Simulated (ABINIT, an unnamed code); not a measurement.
# Cl (Cmce): G0W0 on several meshes in ABINIT, part 2 of 2

Aim: the GW shift of Cl (Cmce) against the k mesh.

ABINIT 10.8.3; PBE and many-body steps on it, plane waves. Known limits of the many-body steps: not at the basis limit; coarse k mesh.

So far. Step 4 (4×4×1): The gap on the mesh goes from 2.47 eV to 5.71 eV, a correction of +3.24 eV. Step 5 (Empty states on the mesh, 2×2×1 mesh, 99 bands): On this mesh the gap is 2.469 eV.

### 7. 2×2×1

This step: G0W0 on PBE, plane waves, norm-conserving pseudopotentials.

run.abi reads:

```
acell 3*1.0 Angstrom
rprim 
  3.145000000000 -2.250000000000 0.000000000000
  3.145000000000 2.250000000000 0.000000000000
  0.000000000000 0.000000000000 8.210000000000
ntypat 1
znucl 17
natom 4
typat 1 1 1 1
xred 
  0.870000000000 0.130000000000 0.100000000000
  0.630000000000 0.370000000000 0.600000000000
  0.130000000000 0.870000000000 0.900000000000
  0.370000000000 0.630000000000 0.400000000000
pp_dirpath "pseudos"
pseudos "Cl.upf"
ecut 25
ngkpt 2 2 1
nshiftk 1
shiftk 0 0 0
kptopt 1
chksymbreak 0
istwfk *1
occopt 1
irdwfk 1
optdriver 4
nband 91
gwcalctyp 0
ecutsigx 25
symsigma 1
nkptgw 2
kptgw 
  0.5000000000 0.5000000000 0.0000000000
  0.0000000000 0.0000000000 0.0000000000
bdgw 
  13 16
  13 16
ecuteps 4.2
irdscr 1
ppmodel 1
indata_prefix "in"
outdata_prefix "out"
tmpdata_prefix "tmp"
```

Started as:

```bash
$ OMP_NUM_THREADS=1 mpirun -n 4 abinit run.abi > log
```

Numbers of over 12 decimals in the logs are rounded to 6 here.

The program printed:

```text
.Version 10.8.3 of ABINIT. v10.8.2 released Aug 2026.

 Symmetries : space group Cm c a (# 64); Bravais oC (1-face-center ortho.)
[... echo of the input left out ...]
== DATASET  1 ==================================================================
-   mpi_nproc: 4, omp_nthreads: 1 (-1 if OMP is not activated)

--- !DatasetInfo
iteration_state: {dtset: 1, }
dimensions: {natom: 4, nkpt: 3, mband: 91, nsppol: 1, nspinor: 1, nspden: 1, mpw: 4676, }
cutoff_energies: {ecut:  25.0, pawecutdg:  -1.0, }
electrons: {nelect:   2.80000000E+01, charge:   0.00000000E+00, occopt:   1.00000000E+00, tsmear:   1.00000000E-02, }

 SIGMA: Calculation of the GW corrections

 Based on a program developped by R.W. Godby, V. Olevano, G. Onida, and L. Reining.
 Incorporated in ABINIT by V. Olevano, G.-M. Rignanese, and M. Torrent.
.Using double precision arithmetic ; gwpc =  8

[... cell and pseudopotentials left out ...]
--------------------------------------------------------------------------------

 ==== K-mesh for the wavefunctions ====
 Number of points in the irreducible wedge :     3
[... list of points left out ...]
 Together with  8 symmetry operations and time-reversal symmetry
 yields     4 points in the full Brillouin Zone.

 ==== Q-mesh for screening function ====
 Number of points in the irreducible wedge :     3
[... list of points left out ...]
 Together with  8 symmetry operations and time-reversal symmetry
 yields     4 points in the full Brillouin Zone.

 vcoul_init : cutoff-mode = AUXILIARY_FUNCTION
 q-points for optical limit:   1
     1)      0.000010    0.000020    0.000030
 setmesh: FFT mesh size selected  =    36x   36x   72
          total number of points  =        93312

 Number of electrons calculated from density =   28.0000; Expected =   28.0000
[...]
number of omega for Sigma on real axis              0
 max omega for Sigma on real axis  [eV]           0.00
 zcut for avoiding poles [eV]                     0.10

 EPSILON^-1 parameters (SCR file):
 dimension of the eps^-1 matrix on file            329
 dimension of the eps^-1 matrix used               329
 number of plane-waves for wavefunctions          4675
 number of bands                                    91
 number of q-points in IBZ                           3
 number of frequencies                               2
 number of real frequencies                          1
 number of imag frequencies                          1

 matrix elements of self-energy operator (all in [eV])

 Perturbative Calculation

--- !SelfEnergy_ee
iteration_state: {dtset: 1, }
kpoint     : [   0.500,    0.500,    0.000, ]
spin       : 1
KS_gap     :    2.546
QP_gap     :    5.854
Delta_QP_KS:    3.308
data: !SigmaeeData |
     Band     E0 <VxcDFT>   SigX SigC(E0)      Z dSigC/dE  Sig(E)    E-E0       E
       13  -1.186 -14.313 -18.800   2.806   0.791  -0.264 -15.643  -1.330  -2.516
       14  -0.824 -14.675 -19.177   2.768   0.795  -0.258 -16.054  -1.380  -2.203
       15   1.722 -14.114  -8.873  -2.817   0.796  -0.257 -12.185   1.929   3.651
[...]
--- !SelfEnergy_ee
iteration_state: {dtset: 1, }
kpoint     : [   0.000,    0.000,    0.000, ]
spin       : 1
KS_gap     :    2.525
QP_gap     :    5.793
Delta_QP_KS:    3.268
data: !SigmaeeData |
     Band     E0 <VxcDFT>   SigX SigC(E0)      Z dSigC/dE  Sig(E)    E-E0       E
[...]
15   1.645 -13.986  -8.835  -2.797   0.797  -0.254 -12.109   1.878   3.523
       16   2.208 -14.636  -9.171  -2.902   0.791  -0.265 -12.610   2.026   4.234

== END DATASET(S) ==============================================================
================================================================================

 -outvars: echo values of variables after computation  --------
           etotal      0.0000000000E+00
            nband          91
             nkpt           3
          spgroup          64
 [... the other variables as echoed above ...]

 Calculation completed.
```

Numbers from this step:

| Property | Result |
| --- | --- |
| G0W0 gap on the points computed | 5.726 eV |
| starting gap on the mesh | 2.469 eV |
| k of the valence top | 0.5, 0.5, 0 |
| k of the conduction bottom | 0, 0, 0 |
| Z at the valence top | 0.795 |
| Z at the conduction bottom | 0.797 |
| least direct G0W0 gap on the computed points | 5.793 eV |

Against G0W0 in ABINIT (4×4×1 mesh, 91 bands, screening to 114.3 eV, Godby-Needs plasmon pole), the gap moves by +0.021 eV.

### 8. Empty states on the mesh, 4×4×2 mesh, 99 bands

This step: DFT, PBE, plane waves, norm-conserving pseudopotentials.

run.abi, as its differences from that of step 7:

```diff
@@ -17,3 +17,3 @@
 ecut 25
-ngkpt 2 2 1
+ngkpt 4 4 2
 nshiftk 1
@@ -22,20 +22,10 @@
 chksymbreak 0
+iscf -2
+irdden 1
 istwfk *1
-occopt 1
-irdwfk 1
-optdriver 4
-nband 91
-gwcalctyp 0
-ecutsigx 25
-symsigma 1
-nkptgw 2
-kptgw 
-  0.5000000000 0.5000000000 0.0000000000
-  0.0000000000 0.0000000000 0.0000000000
-bdgw 
-  13 16
-  13 16
-ecuteps 4.2
-irdscr 1
-ppmodel 1
+nband 99
+nbdbuf 8
+tolwfr 1e-09
+nstep 60
+prtvol 0
 indata_prefix "in"
```

The program printed:

```text
.Version 10.8.3 of ABINIT. v10.8.2 released Aug 2026.

 Symmetries : space group Cm c a (# 64); Bravais oC (1-face-center ortho.)
[... echo of the input left out ...]
== DATASET  1 ==================================================================
-   mpi_nproc: 4, omp_nthreads: 1 (-1 if OMP is not activated)

--- !DatasetInfo
iteration_state: {dtset: 1, }
dimensions: {natom: 4, nkpt: 14, mband: 99, nsppol: 1, nspinor: 1, nspden: 1, mpw: 4726, }
cutoff_energies: {ecut:  25.0, pawecutdg:  -1.0, }
[...]
1.36020    1.36871    1.38526    1.38578    1.38988    1.43786    1.46010    1.47204
   1.48100    1.53866    1.54060    1.54433    1.55707    1.56311    1.56991    1.57107
   1.58999    1.59264    1.59982
 prteigrs : prtvol=0 or 1, do not print more k-points.

== END DATASET(S) ==============================================================
================================================================================

 -outvars: echo values of variables after computation  --------
            nband          99
             nkpt          14
          spgroup          64
 [... the other variables as echoed above ...]

 Calculation completed.
```

Numbers from this step:

| Item | Value |
| --- | --- |
| gap | 2.469 eV |
| k of the valence top | 0.5, 0.5, 0 |
| k of the conduction bottom | 0, 0, 0 |
| least direct gap | 2.525 eV |
| k points computed | 14 |
| lowest point of the top converged band, above the valence top | 39.76 eV |

On this mesh the gap is 2.469 eV.

### 9. Screening, 4×4×2 mesh, 91 bands, screening to 114.3 eV

This step: RPA screening on PBE, plane waves, norm-conserving pseudopotentials.

run.abi, as its differences from that of step 8:

```diff
@@ -22,10 +22,11 @@
 chksymbreak 0
-iscf -2
-irdden 1
 istwfk *1
-nband 99
-nbdbuf 8
-tolwfr 1e-09
-nstep 60
-prtvol 0
+occopt 1
+irdwfk 1
+optdriver 3
+nband 91
+ecuteps 4.2
+inclvkb 2
+awtr 1
+symchi 1
 indata_prefix "in"
```

The program printed:

```text
.Version 10.8.3 of ABINIT. v10.8.2 released Aug 2026.

 Symmetries : space group Cm c a (# 64); Bravais oC (1-face-center ortho.)
[... echo of the input left out ...]
== DATASET  1 ==================================================================
-   mpi_nproc: 4, omp_nthreads: 1 (-1 if OMP is not activated)

--- !DatasetInfo
iteration_state: {dtset: 1, }
dimensions: {natom: 4, nkpt: 14, mband: 91, nsppol: 1, nspinor: 1, nspden: 1, mpw: 4726, }
cutoff_energies: {ecut:  25.0, pawecutdg:  -1.0, }
[...]
--------------------------------------------------------------------------------
[... chi0 elements left out ...]
 For q-point:  0.000010 0.000020 0.000030
  dielectric constant =   2.8116
  dielectric constant without local fields =   3.4578

  Average fulfillment of the sum rule on Im[epsilon] for q-point    1 :     64.14  [%]
[... wings left out ...]
  q-point number  2        q = ( 0.250000, 0.000000, 0.000000) [r.l.u.]
--------------------------------------------------------------------------------
[... chi0 elements left out ...]
  Average fulfillment of the sum rule on Im[epsilon] for q-point    2 :     69.76  [%]

 [... 12 further q-points ...]
```

Numbers from this step:

```
ε∞ with local fields, on this mesh, along the program's q direction : 2.812
the same without local fields                                       : 3.458
plasma frequency                                                    : 18.23 eV
plane waves in the screening matrix                                 : 329
```

### 10. 4×4×2

This step: G0W0 on PBE, plane waves, norm-conserving pseudopotentials.

run.abi, as its differences from that of step 9:

```diff
@@ -25,8 +25,17 @@
 irdwfk 1
-optdriver 3
+optdriver 4
 nband 91
+gwcalctyp 0
+ecutsigx 25
+symsigma 1
+nkptgw 2
+kptgw 
+  0.5000000000 0.5000000000 0.0000000000
+  0.0000000000 0.0000000000 0.0000000000
+bdgw 
+  13 16
+  13 16
 ecuteps 4.2
-inclvkb 2
-awtr 1
-symchi 1
+irdscr 1
+ppmodel 1
 indata_prefix "in"
```

The program printed:

```text
.Version 10.8.3 of ABINIT. v10.8.2 released Aug 2026.

 Symmetries : space group Cm c a (# 64); Bravais oC (1-face-center ortho.)
[... echo of the input left out ...]
== DATASET  1 ==================================================================
-   mpi_nproc: 4, omp_nthreads: 1 (-1 if OMP is not activated)

--- !DatasetInfo
iteration_state: {dtset: 1, }
dimensions: {natom: 4, nkpt: 14, mband: 91, nsppol: 1, nspinor: 1, nspden: 1, mpw: 4726, }
cutoff_energies: {ecut:  25.0, pawecutdg:  -1.0, }
[...]
Band     E0 <VxcDFT>   SigX SigC(E0)      Z dSigC/dE  Sig(E)    E-E0       E
[...]
15   1.645 -13.980  -8.981  -2.717   0.797  -0.255 -12.162   1.818   3.463
       16   2.208 -14.626  -9.222  -2.879   0.789  -0.267 -12.634   1.993   4.200

== END DATASET(S) ==============================================================
================================================================================

 -outvars: echo values of variables after computation  --------
           etotal      0.0000000000E+00
            nband          91
             nkpt          14
          spgroup          64
 [... the other variables as echoed above ...]

 Calculation completed.
```

Numbers from this step:

```yaml
g0w0_gap_on_the_points_computed: 5.646 eV
starting_gap_on_the_mesh: 2.469 eV
k_of_the_valence_top: 0.5, 0.5, 0
k_of_the_conduction_bottom: 0, 0, 0
least_direct_g0w0_gap_on_the_computed_points: 5.697 eV
```

Against G0W0 in ABINIT (4×4×1 mesh, 91 bands, screening to 114.3 eV, Godby-Needs plasmon pole), the gap moves by −0.059 eV.

### 11. Side by side

| run | mesh | bands | screening cutoff (eV) | DFT gap (eV) | gap on the mesh (eV) | direct (eV) | ε∞ used |
| --- | --- | --- | --- | --- | --- | --- | --- |
| 4×4×1 | 4×4×1 | 91 | 114.3 | 2.469 | 5.705 | 5.745 | 2.68 |
| 2×2×1 | 2×2×1 | 91 | 114.3 | 2.469 | 5.726 | 5.793 | 2.58 |
| 4×4×2 | 4×4×2 | 91 | 114.3 | 2.469 | 5.646 | 5.697 | 2.81 |

### 12. Summary of results

* 4×4×1: 5.705 eV
* 2×2×1: 5.726 eV
* 4×4×2: 5.646 eV
* known limits: not at the basis limit; coarse k mesh

**Reading.** 2×2×1: +0.021 eV against 4×4×1. 4×4×2: −0.059 eV against 4×4×1. Bands and cutoff are finite, so the gap is not at the basis limit. The miss can reach some tenths of an eV and take either sign; the mesh is an error of its own. In the G0W0 runs levels were corrected at 2 k points alone, so a gap called «on the mesh» is the least over those, and an edge elsewhere would be missed. The 4×4×1 mesh is coarse for this cell, which bears on the long-range parts of exchange and screening.

[Paths, hosts, dates, memory and timing lines, banners, echoed tables and standing remarks are left out of the program output.]

[Logs are printed without paths, hosts, clocks, repeated set-up lines and the standing remarks that a program may print on its own settings, such as how far it seeks lower states.]

[Runs of the session that timed out or met a known fault of the program may be left out.]

[Hosts, paths, dates, database ids (printed as entryN), source tags and the programs' standing remarks are cut or masked in the printed files.]

[G0W0 gaps are taken among the corrected bands and points alone; a level outside them can change the order at an edge.]

[Where the unnamed code stands beside ABINIT at settings called matched, ABINIT's density can come from a denser mesh and the files from another edition; pairs whose starting gaps differed by over 0.03 eV were left out, so agreement reads better than it is.]
